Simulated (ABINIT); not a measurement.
# Beyond one shot: AlP (P6_3mc), part 2 of 2

How far does self-consistency move the gap of AlP (P6_3mc)?

ABINIT 10.8.3; LDA and many-body steps on it, plane waves. Known limits of the many-body steps: not at the basis limit; coarse k mesh.

So far. Step 4 (G0W0): The gap on the mesh goes from 2.10 eV to 2.85 eV, a correction of +0.75 eV. Step 5 (QSGW, cycle 1): Against G0W0 in ABINIT (3×3×2 mesh, 55 bands, screening to 87.1 eV, Godby-Needs plasmon pole), the gap moves by +0.186 eV.

**6. Screening, 3×3×2 mesh, 55 bands, screening to 87.1 eV**

This step: RPA screening on LDA, plane waves, norm-conserving pseudopotentials.

File run.abi:

```
acell 3*1.0 Angstrom
rprim 
  3.863482788917 0.000000000021 0.000000000000
  -1.931741394477 3.345874242275 0.000000000000
  0.000000000000 0.000000000000 6.341443150000
ntypat 2
znucl 13 15
natom 4
typat 1 1 2 2
xred 
  0.333333333333 0.666666666667 0.000069000000
  0.666666666667 0.333333333333 0.500069000000
  0.333333333333 0.666666666667 0.374931000000
  0.666666666667 0.333333333333 0.874931000000
pp_dirpath "pseudos"
pseudos "Al.upf, P.upf"
ecut 18
ngkpt 3 3 2
nshiftk 1
shiftk 0 0 0
kptopt 1
chksymbreak 0
istwfk *1
occopt 1
irdwfk 1
optdriver 3
nband 55
ecuteps 3.2
inclvkb 2
awtr 1
symchi 1
gwcalctyp 28
mbpt_sciss 1.152 eV
nqptdm 1
qptdm 
  0 0 0
indata_prefix "in"
outdata_prefix "out"
tmpdata_prefix "tmp"
```

The run is started by

```
OMP_NUM_THREADS=1 mpirun -n 4 abinit run.abi > log
```

The log of the run:

```text
.Version 10.8.3 of ABINIT. v10.8.2 released Aug 2026.

 Symmetries : space group P6_3 m c (#186); Bravais hP (primitive hexag.)
[... echo of the input left out ...]
== DATASET  1 ==================================================================
-   mpi_nproc: 4, omp_nthreads: 1 (-1 if OMP is not activated)

--- !DatasetInfo
iteration_state: {dtset: 1, }
dimensions: {natom: 4, nkpt: 6, mband: 55, nsppol: 1, nspinor: 1, nspden: 1, mpw: 2040, }
cutoff_energies: {ecut:  18.0, pawecutdg:  -1.0, }
electrons: {nelect:   1.60000000E+01, charge:   0.00000000E+00, occopt:   1.00000000E+00, tsmear:   1.00000000E-02, }

 SCREENING: Calculation of the susceptibility and dielectric matrices

 Based on a program developped by R.W. Godby, V. Olevano, G. Onida, and L. Reining.
 Incorporated in ABINIT by V. Olevano, G.-M. Rignanese, and M. Torrent.
.Using double precision arithmetic ; gwpc =  8

[... cell and pseudopotentials left out ...]
--------------------------------------------------------------------------------

 ==== K-mesh for the wavefunctions ====
 Number of points in the irreducible wedge :     6
[... list of points left out ...]
 Together with 12 symmetry operations and time-reversal symmetry
 yields    18 points in the full Brillouin Zone.

 ==== Q-mesh for the screening function ====
 Number of points in the irreducible wedge :     6
[... list of points left out ...]
 Together with 12 symmetry operations and time-reversal symmetry
 yields    18 points in the full Brillouin Zone.

 setmesh: FFT mesh size selected  =    18x   18x   32
          total number of points  =        10368

 vcoul_init : cutoff-mode = AUXILIARY_FUNCTION
 q-points for optical limit:   1
     1)      0.000010    0.000020    0.000030

 Dielectric matrix will be calculated only for some
 selected q points provided by the user through the input variables
 nqptdm and qptdm

- screening: taking advantage of time-reversal symmetry
- Maximum band index for partially occupied states nbvw = 8
- Remaining bands to be divided among processors   nbcw = 47
- Number of bands treated by each node ~11

 rdqps: reading QP wavefunctions of the previous step
        looking for file in_QPS
 file not found, 1st iteration initialized with KS eigenelements

 screening : performing a first self-consistency
 update of the energies in W by a scissor operator
 applying a scissor operator of [eV] :   1.152

 Number of electrons calculated from density =   16.0000; Expected =   16.0000
 average of density, n =  0.028923
 r_s =    2.0209
 omega_plasma =   16.4051 [eV]

 calculating chi0 at frequencies [eV] :
  1    0.000000E+00    0.000000E+00
  2    0.000000E+00    1.640510E+01

--------------------------------------------------------------------------------
  q-point number  1        q = ( 0.000000, 0.000000, 0.000000) [r.l.u.]
--------------------------------------------------------------------------------
[... chi0 elements left out ...]
 For q-point:  0.000010 0.000020 0.000030
  dielectric constant =   9.6929
  dielectric constant without local fields =  10.9039

  Average fulfillment of the sum rule on Im[epsilon] for q-point    1 :     72.75  [%]
[... wings left out ...]
== END DATASET(S) ==============================================================
================================================================================

 -outvars: echo values of variables after computation  --------
           etotal      0.0000000000E+00
            nband          55
             nkpt           6
          spgroup         186
 [... the other variables as echoed above ...]

 Calculation completed.
```

It took 3.1 s on 4 MPI ranks of Arm Neoverse V1, shared host; peak memory 0.35 GiB; 12 s of CPU time.

This step gave:

```yaml
eps_infinity_with_local_fields_on_this_mesh_along_the_program_s_q_direction: 9.693
the_same_without_local_fields: 10.90
plasma_frequency: 16.41 eV
plane_waves_in_the_screening_matrix: 135
```

This screening uses the functional's bands under a rigid shift, the mean opening of the cycle before.

**7. Screening, 3×3×2 mesh, 55 bands, screening to 87.1 eV**

This step: RPA screening on LDA from quasiparticle energies and orbitals, plane waves, norm-conserving pseudopotentials.

Edit run.abi of step 6 so:

```diff
@@ -31,7 +31,11 @@
 symchi 1
+irdqps 1
 gwcalctyp 28
-mbpt_sciss 1.152 eV
-nqptdm 1
+nqptdm 5
 qptdm 
-  0 0 0
+  0.3333333333 0.0000000000 0.0000000000
+  0.3333333333 0.3333333333 0.0000000000
+  0.0000000000 0.0000000000 0.5000000000
+  0.3333333333 0.0000000000 0.5000000000
+  0.3333333333 0.3333333333 0.5000000000
 indata_prefix "in"
```

File mrgscr.stdin:

```
2
merged
q0_SCR
out_SCR
1
```

The run is started by

```
OMP_NUM_THREADS=1 mpirun -n 4 abinit run.abi > log; mrgscr < mrgscr.stdin
```

The log of the run:

```text
.Version 10.8.3 of ABINIT. v10.8.2 released Aug 2026.

 Symmetries : space group P6_3 m c (#186); Bravais hP (primitive hexag.)
[... echo of the input left out ...]
== DATASET  1 ==================================================================
-   mpi_nproc: 4, omp_nthreads: 1 (-1 if OMP is not activated)

--- !DatasetInfo
iteration_state: {dtset: 1, }
dimensions: {natom: 4, nkpt: 6, mband: 55, nsppol: 1, nspinor: 1, nspden: 1, mpw: 2040, }
cutoff_energies: {ecut:  18.0, pawecutdg:  -1.0, }
[...]
q-point number  1        q = ( 0.333333, 0.000000, 0.000000) [r.l.u.]
--------------------------------------------------------------------------------
[... chi0 elements left out ...]
  Average fulfillment of the sum rule on Im[epsilon] for q-point    2 :     81.54  [%]

--------------------------------------------------------------------------------
  q-point number  2        q = ( 0.333333, 0.333333, 0.000000) [r.l.u.]
--------------------------------------------------------------------------------
[... chi0 elements left out ...]
  Average fulfillment of the sum rule on Im[epsilon] for q-point    3 :     77.02  [%]

 [... 3 further q-points ...]
```

It took 3 s on 4 MPI ranks; peak memory 0.24 GiB.

This step gave:

* plasma frequency: 16.41 eV
* plane waves in the screening matrix: 135

This screening reads the quasiparticle levels of the cycle before.

**8. QSGW, cycle 2**

The corrected levels of the last cycle go back in.

This step: QSGW on LDA, plane waves, norm-conserving pseudopotentials.

Edit run.abi of step 7 so:

```diff
@@ -25,12 +25,10 @@
 irdwfk 1
-optdriver 3
+optdriver 4
 nband 55
-ecuteps 3.2
-inclvkb 2
-awtr 1
-symchi 1
-irdqps 1
 gwcalctyp 28
-nqptdm 5
-qptdm 
+ecutsigx 18
+symsigma 0
+nkptgw 6
+kptgw 
+  0.0000000000 0.0000000000 0.0000000000
   0.3333333333 0.0000000000 0.0000000000
@@ -40,2 +38,13 @@
   0.3333333333 0.3333333333 0.5000000000
+bdgw 
+  1 22
+  1 22
+  1 22
+  1 22
+  1 22
+  1 22
+ecuteps 3.2
+irdscr 1
+ppmodel 1
+irdqps 1
 indata_prefix "in"
```

The run is started by

```
OMP_NUM_THREADS=1 mpirun -n 4 abinit run.abi > log
```

The log of the run:

```text
.Version 10.8.3 of ABINIT. v10.8.2 released Aug 2026.

 Symmetries : space group P6_3 m c (#186); Bravais hP (primitive hexag.)
[... echo of the input left out ...]
== DATASET  1 ==================================================================
-   mpi_nproc: 4, omp_nthreads: 1 (-1 if OMP is not activated)

--- !DatasetInfo
iteration_state: {dtset: 1, }
dimensions: {natom: 4, nkpt: 6, mband: 55, nsppol: 1, nspinor: 1, nspden: 1, mpw: 2040, }
cutoff_energies: {ecut:  18.0, pawecutdg:  -1.0, }
[...]
.  kptgw no:  4; Maximum DeltaE = (  -0.937  -0.003) for band index:  1
.  kptgw no:  5; Maximum DeltaE = (  -0.617  -0.005) for band index:  2
.  kptgw no:  6; Maximum DeltaE = (  -0.608   0.028) for band index:  2

== END DATASET(S) ==============================================================
================================================================================

 -outvars: echo values of variables after computation  --------
           etotal      0.0000000000E+00
            nband          55
             nkpt           6
          spgroup         186
 [... the other variables as echoed above ...]

 Calculation completed.
```

It took 17 s on 4 MPI ranks; peak memory 0.63 GiB; 69 s of CPU time.

Numbers from this step:

| Property | Result |
| --- | --- |
| quasiparticle gap on the mesh | 3.173 eV |
| gap of the density functional on the mesh | 2.102 eV |
| k of the valence top | 0, 0, 0 |
| k of the conduction bottom | 0.3333, 0.3333, 0 |
| least direct quasiparticle gap on the computed points | 3.514 eV |

Against the cycle before, the gap moves by +0.138 eV.

**9. Screening, 3×3×2 mesh, 55 bands, screening to 87.1 eV**

This step: RPA screening on LDA, plane waves, norm-conserving pseudopotentials.

File run.abi:

```
acell 3*1.0 Angstrom
rprim 
  3.863482788917 0.000000000021 0.000000000000
  -1.931741394477 3.345874242275 0.000000000000
  0.000000000000 0.000000000000 6.341443150000
ntypat 2
znucl 13 15
natom 4
typat 1 1 2 2
xred 
  0.333333333333 0.666666666667 0.000069000000
  0.666666666667 0.333333333333 0.500069000000
  0.333333333333 0.666666666667 0.374931000000
  0.666666666667 0.333333333333 0.874931000000
pp_dirpath "pseudos"
pseudos "Al.upf, P.upf"
ecut 18
ngkpt 3 3 2
nshiftk 1
shiftk 0 0 0
kptopt 1
chksymbreak 0
istwfk *1
occopt 1
irdwfk 1
optdriver 3
nband 55
ecuteps 3.2
inclvkb 2
awtr 1
symchi 1
gwcalctyp 28
mbpt_sciss 1.274 eV
nqptdm 1
qptdm 
  0 0 0
indata_prefix "in"
outdata_prefix "out"
tmpdata_prefix "tmp"
```

The log of the run:

```text
.Version 10.8.3 of ABINIT. v10.8.2 released Aug 2026.

 Symmetries : space group P6_3 m c (#186); Bravais hP (primitive hexag.)
[... echo of the input left out ...]
== DATASET  1 ==================================================================
-   mpi_nproc: 4, omp_nthreads: 1 (-1 if OMP is not activated)

--- !DatasetInfo
iteration_state: {dtset: 1, }
dimensions: {natom: 4, nkpt: 6, mband: 55, nsppol: 1, nspinor: 1, nspden: 1, mpw: 2040, }
cutoff_energies: {ecut:  18.0, pawecutdg:  -1.0, }
[...]
[... chi0 elements left out ...]
 For q-point:  0.000010 0.000020 0.000030
  dielectric constant =   9.5153
  dielectric constant without local fields =  10.6875

  Average fulfillment of the sum rule on Im[epsilon] for q-point    1 :     73.34  [%]
[... wings left out ...]
== END DATASET(S) ==============================================================
================================================================================

 -outvars: echo values of variables after computation  --------
           etotal      0.0000000000E+00
            nband          55
             nkpt           6
          spgroup         186
 [... the other variables as echoed above ...]

 Calculation completed.
```

Wall time 3.2 s (4 MPI ranks); peak memory 0.35 GiB.

Numbers from this step:

- ε∞ with local fields, on this mesh, along the program's q direction: 9.515
- the same without local fields: 10.69
- plasma frequency: 16.41 eV
- plane waves in the screening matrix: 135

This screening uses the functional's bands under a rigid shift, the mean opening of the cycle before.

**10. Screening, 3×3×2 mesh, 55 bands, screening to 87.1 eV**

This step: RPA screening on LDA from quasiparticle energies and orbitals, plane waves, norm-conserving pseudopotentials.

Edit run.abi of step 9 so:

```diff
@@ -31,7 +31,11 @@
 symchi 1
+irdqps 1
 gwcalctyp 28
-mbpt_sciss 1.274 eV
-nqptdm 1
+nqptdm 5
 qptdm 
-  0 0 0
+  0.3333333333 0.0000000000 0.0000000000
+  0.3333333333 0.3333333333 0.0000000000
+  0.0000000000 0.0000000000 0.5000000000
+  0.3333333333 0.0000000000 0.5000000000
+  0.3333333333 0.3333333333 0.5000000000
 indata_prefix "in"
```

mrgscr.stdin is that of step 7.

The run is started by

```
OMP_NUM_THREADS=1 mpirun -n 4 abinit run.abi > log; mrgscr < mrgscr.stdin
```

The log of the run:

```text
.Version 10.8.3 of ABINIT. v10.8.2 released Aug 2026.

 Symmetries : space group P6_3 m c (#186); Bravais hP (primitive hexag.)
[... echo of the input left out ...]
== DATASET  1 ==================================================================
-   mpi_nproc: 4, omp_nthreads: 1 (-1 if OMP is not activated)

--- !DatasetInfo
iteration_state: {dtset: 1, }
dimensions: {natom: 4, nkpt: 6, mband: 55, nsppol: 1, nspinor: 1, nspden: 1, mpw: 2040, }
cutoff_energies: {ecut:  18.0, pawecutdg:  -1.0, }
[...]
q-point number  1        q = ( 0.333333, 0.000000, 0.000000) [r.l.u.]
--------------------------------------------------------------------------------
[... chi0 elements left out ...]
  Average fulfillment of the sum rule on Im[epsilon] for q-point    2 :     82.38  [%]

--------------------------------------------------------------------------------
  q-point number  2        q = ( 0.333333, 0.333333, 0.000000) [r.l.u.]
--------------------------------------------------------------------------------
[... chi0 elements left out ...]
  Average fulfillment of the sum rule on Im[epsilon] for q-point    3 :     77.87  [%]

 [... 3 further q-points ...]
```

It took 3 s on 4 MPI ranks; peak memory 0.24 GiB; 12 s of CPU time.

This step gave:

| Property | Result |
| --- | --- |
| plasma frequency | 16.41 eV |
| plane waves in the screening matrix | 135 |

This screening reads the quasiparticle levels of the cycle before.

**11. QSGW, cycle 3**

This step: QSGW on LDA, plane waves, norm-conserving pseudopotentials.

Edit run.abi of step 10 so:

```diff
@@ -25,12 +25,10 @@
 irdwfk 1
-optdriver 3
+optdriver 4
 nband 55
-ecuteps 3.2
-inclvkb 2
-awtr 1
-symchi 1
-irdqps 1
 gwcalctyp 28
-nqptdm 5
-qptdm 
+ecutsigx 18
+symsigma 0
+nkptgw 6
+kptgw 
+  0.0000000000 0.0000000000 0.0000000000
   0.3333333333 0.0000000000 0.0000000000
@@ -40,2 +38,13 @@
   0.3333333333 0.3333333333 0.5000000000
+bdgw 
+  1 22
+  1 22
+  1 22
+  1 22
+  1 22
+  1 22
+ecuteps 3.2
+irdscr 1
+ppmodel 1
+irdqps 1
 indata_prefix "in"
```

The run is started by

```
OMP_NUM_THREADS=1 mpirun -n 4 abinit run.abi > log
```

The log of the run:

```text
.Version 10.8.3 of ABINIT. v10.8.2 released Aug 2026.

 Symmetries : space group P6_3 m c (#186); Bravais hP (primitive hexag.)
[... echo of the input left out ...]
== DATASET  1 ==================================================================
-   mpi_nproc: 4, omp_nthreads: 1 (-1 if OMP is not activated)

--- !DatasetInfo
iteration_state: {dtset: 1, }
dimensions: {natom: 4, nkpt: 6, mband: 55, nsppol: 1, nspinor: 1, nspden: 1, mpw: 2040, }
cutoff_energies: {ecut:  18.0, pawecutdg:  -1.0, }
[...]
.  kptgw no:  4; Maximum DeltaE = (   0.213  -0.005) for band index:  2
.  kptgw no:  5; Maximum DeltaE = (   0.135   0.014) for band index:  1
.  kptgw no:  6; Maximum DeltaE = (   0.161   0.029) for band index:  1

== END DATASET(S) ==============================================================
================================================================================

 -outvars: echo values of variables after computation  --------
           etotal      0.0000000000E+00
            nband          55
             nkpt           6
          spgroup         186
 [... the other variables as echoed above ...]

 Calculation completed.
```

Run time: 18 s. Hardware: 4 MPI ranks; peak memory 0.63 GiB.

This step gave:

* quasiparticle gap on the mesh: 3.162 eV
* gap of the density functional on the mesh: 2.102 eV
* k of the valence top: 0, 0, 0
* k of the conduction bottom: 0.3333, 0.3333, 0
* least direct quasiparticle gap on the computed points: 3.523 eV

Against the cycle before, the gap moves by −0.011 eV.

**12. The runs together**

Times are wall times on 4 MPI ranks of Arm Neoverse V1, shared host, good to a factor of about two. A run's time includes the screening step that it read.

```
          run   mesh  bands  screening cutoff (eV)  DFT gap (eV)  gap on the mesh (eV)  direct (eV)  ε∞ used   time
         G0W0  3×3×2     55                   87.1         2.102                 2.849        3.154    11.86  7.3 s
QSGW, cycle 1  3×3×2     55                   87.1         2.102                 3.035        3.402    11.86   21 s
QSGW, cycle 2  3×3×2     55                   87.1         2.102                 3.173        3.514     9.69   24 s
QSGW, cycle 3  3×3×2     55                   87.1         2.102                 3.162        3.523     9.52   24 s
```

**13. Summary of results**

```json
{
 "G0W0": "2.849 eV",
 "QSGW, cycle 1": "3.035 eV",
 "QSGW, cycle 2": "3.173 eV",
 "QSGW, cycle 3": "3.162 eV",
 "known limits": "not at the basis limit; coarse k mesh"
}
```

What this shows: Only the bands that the input lists are updated; the others, empty or deep, keep the functional's energies or take a rigid shift. QSGW ends at 3.16 eV, +0.31 eV from G0W0, after 3 cycles that took 65 s beside the first screening; the last moved the gap by 0.011 eV. Bands and cutoff are finite, so the gap is not at the basis limit. The miss can reach some tenths of an eV and take either sign; the mesh is an error of its own. A denser mesh or path gives a starting gap of 1.81 eV: the GW mesh misses a band edge, so its gaps are not the fundamental one. The 3×3×2 mesh is coarse for this cell, which bears on the long-range parts of exchange and screening. In the updated screening the q = 0 part is built from Kohn-Sham bands under a rigid shift, the other q from the quasiparticle levels.

[Paths, hosts, dates, memory and timing lines, banners, echoed tables and standing remarks are left out of the program output.]

[Logs are printed without paths, hosts, clocks, repeated set-up lines and the standing remarks that a program may print on its own settings, such as how far it seeks lower states.]

[Runs of the session that timed out or met a known fault of the program may be left out.]

[Hosts, paths, dates, database ids (printed as entryN), source tags and the programs' standing remarks are cut or masked in the printed files.]

[G0W0 gaps are taken among the corrected bands and points alone; a level outside them can change the order at an edge.]

[Where the unnamed code stands beside ABINIT at settings called matched, ABINIT's density can come from a denser mesh and the files from another edition; pairs whose starting gaps differed by over 0.03 eV were left out, so agreement reads better than it is.]
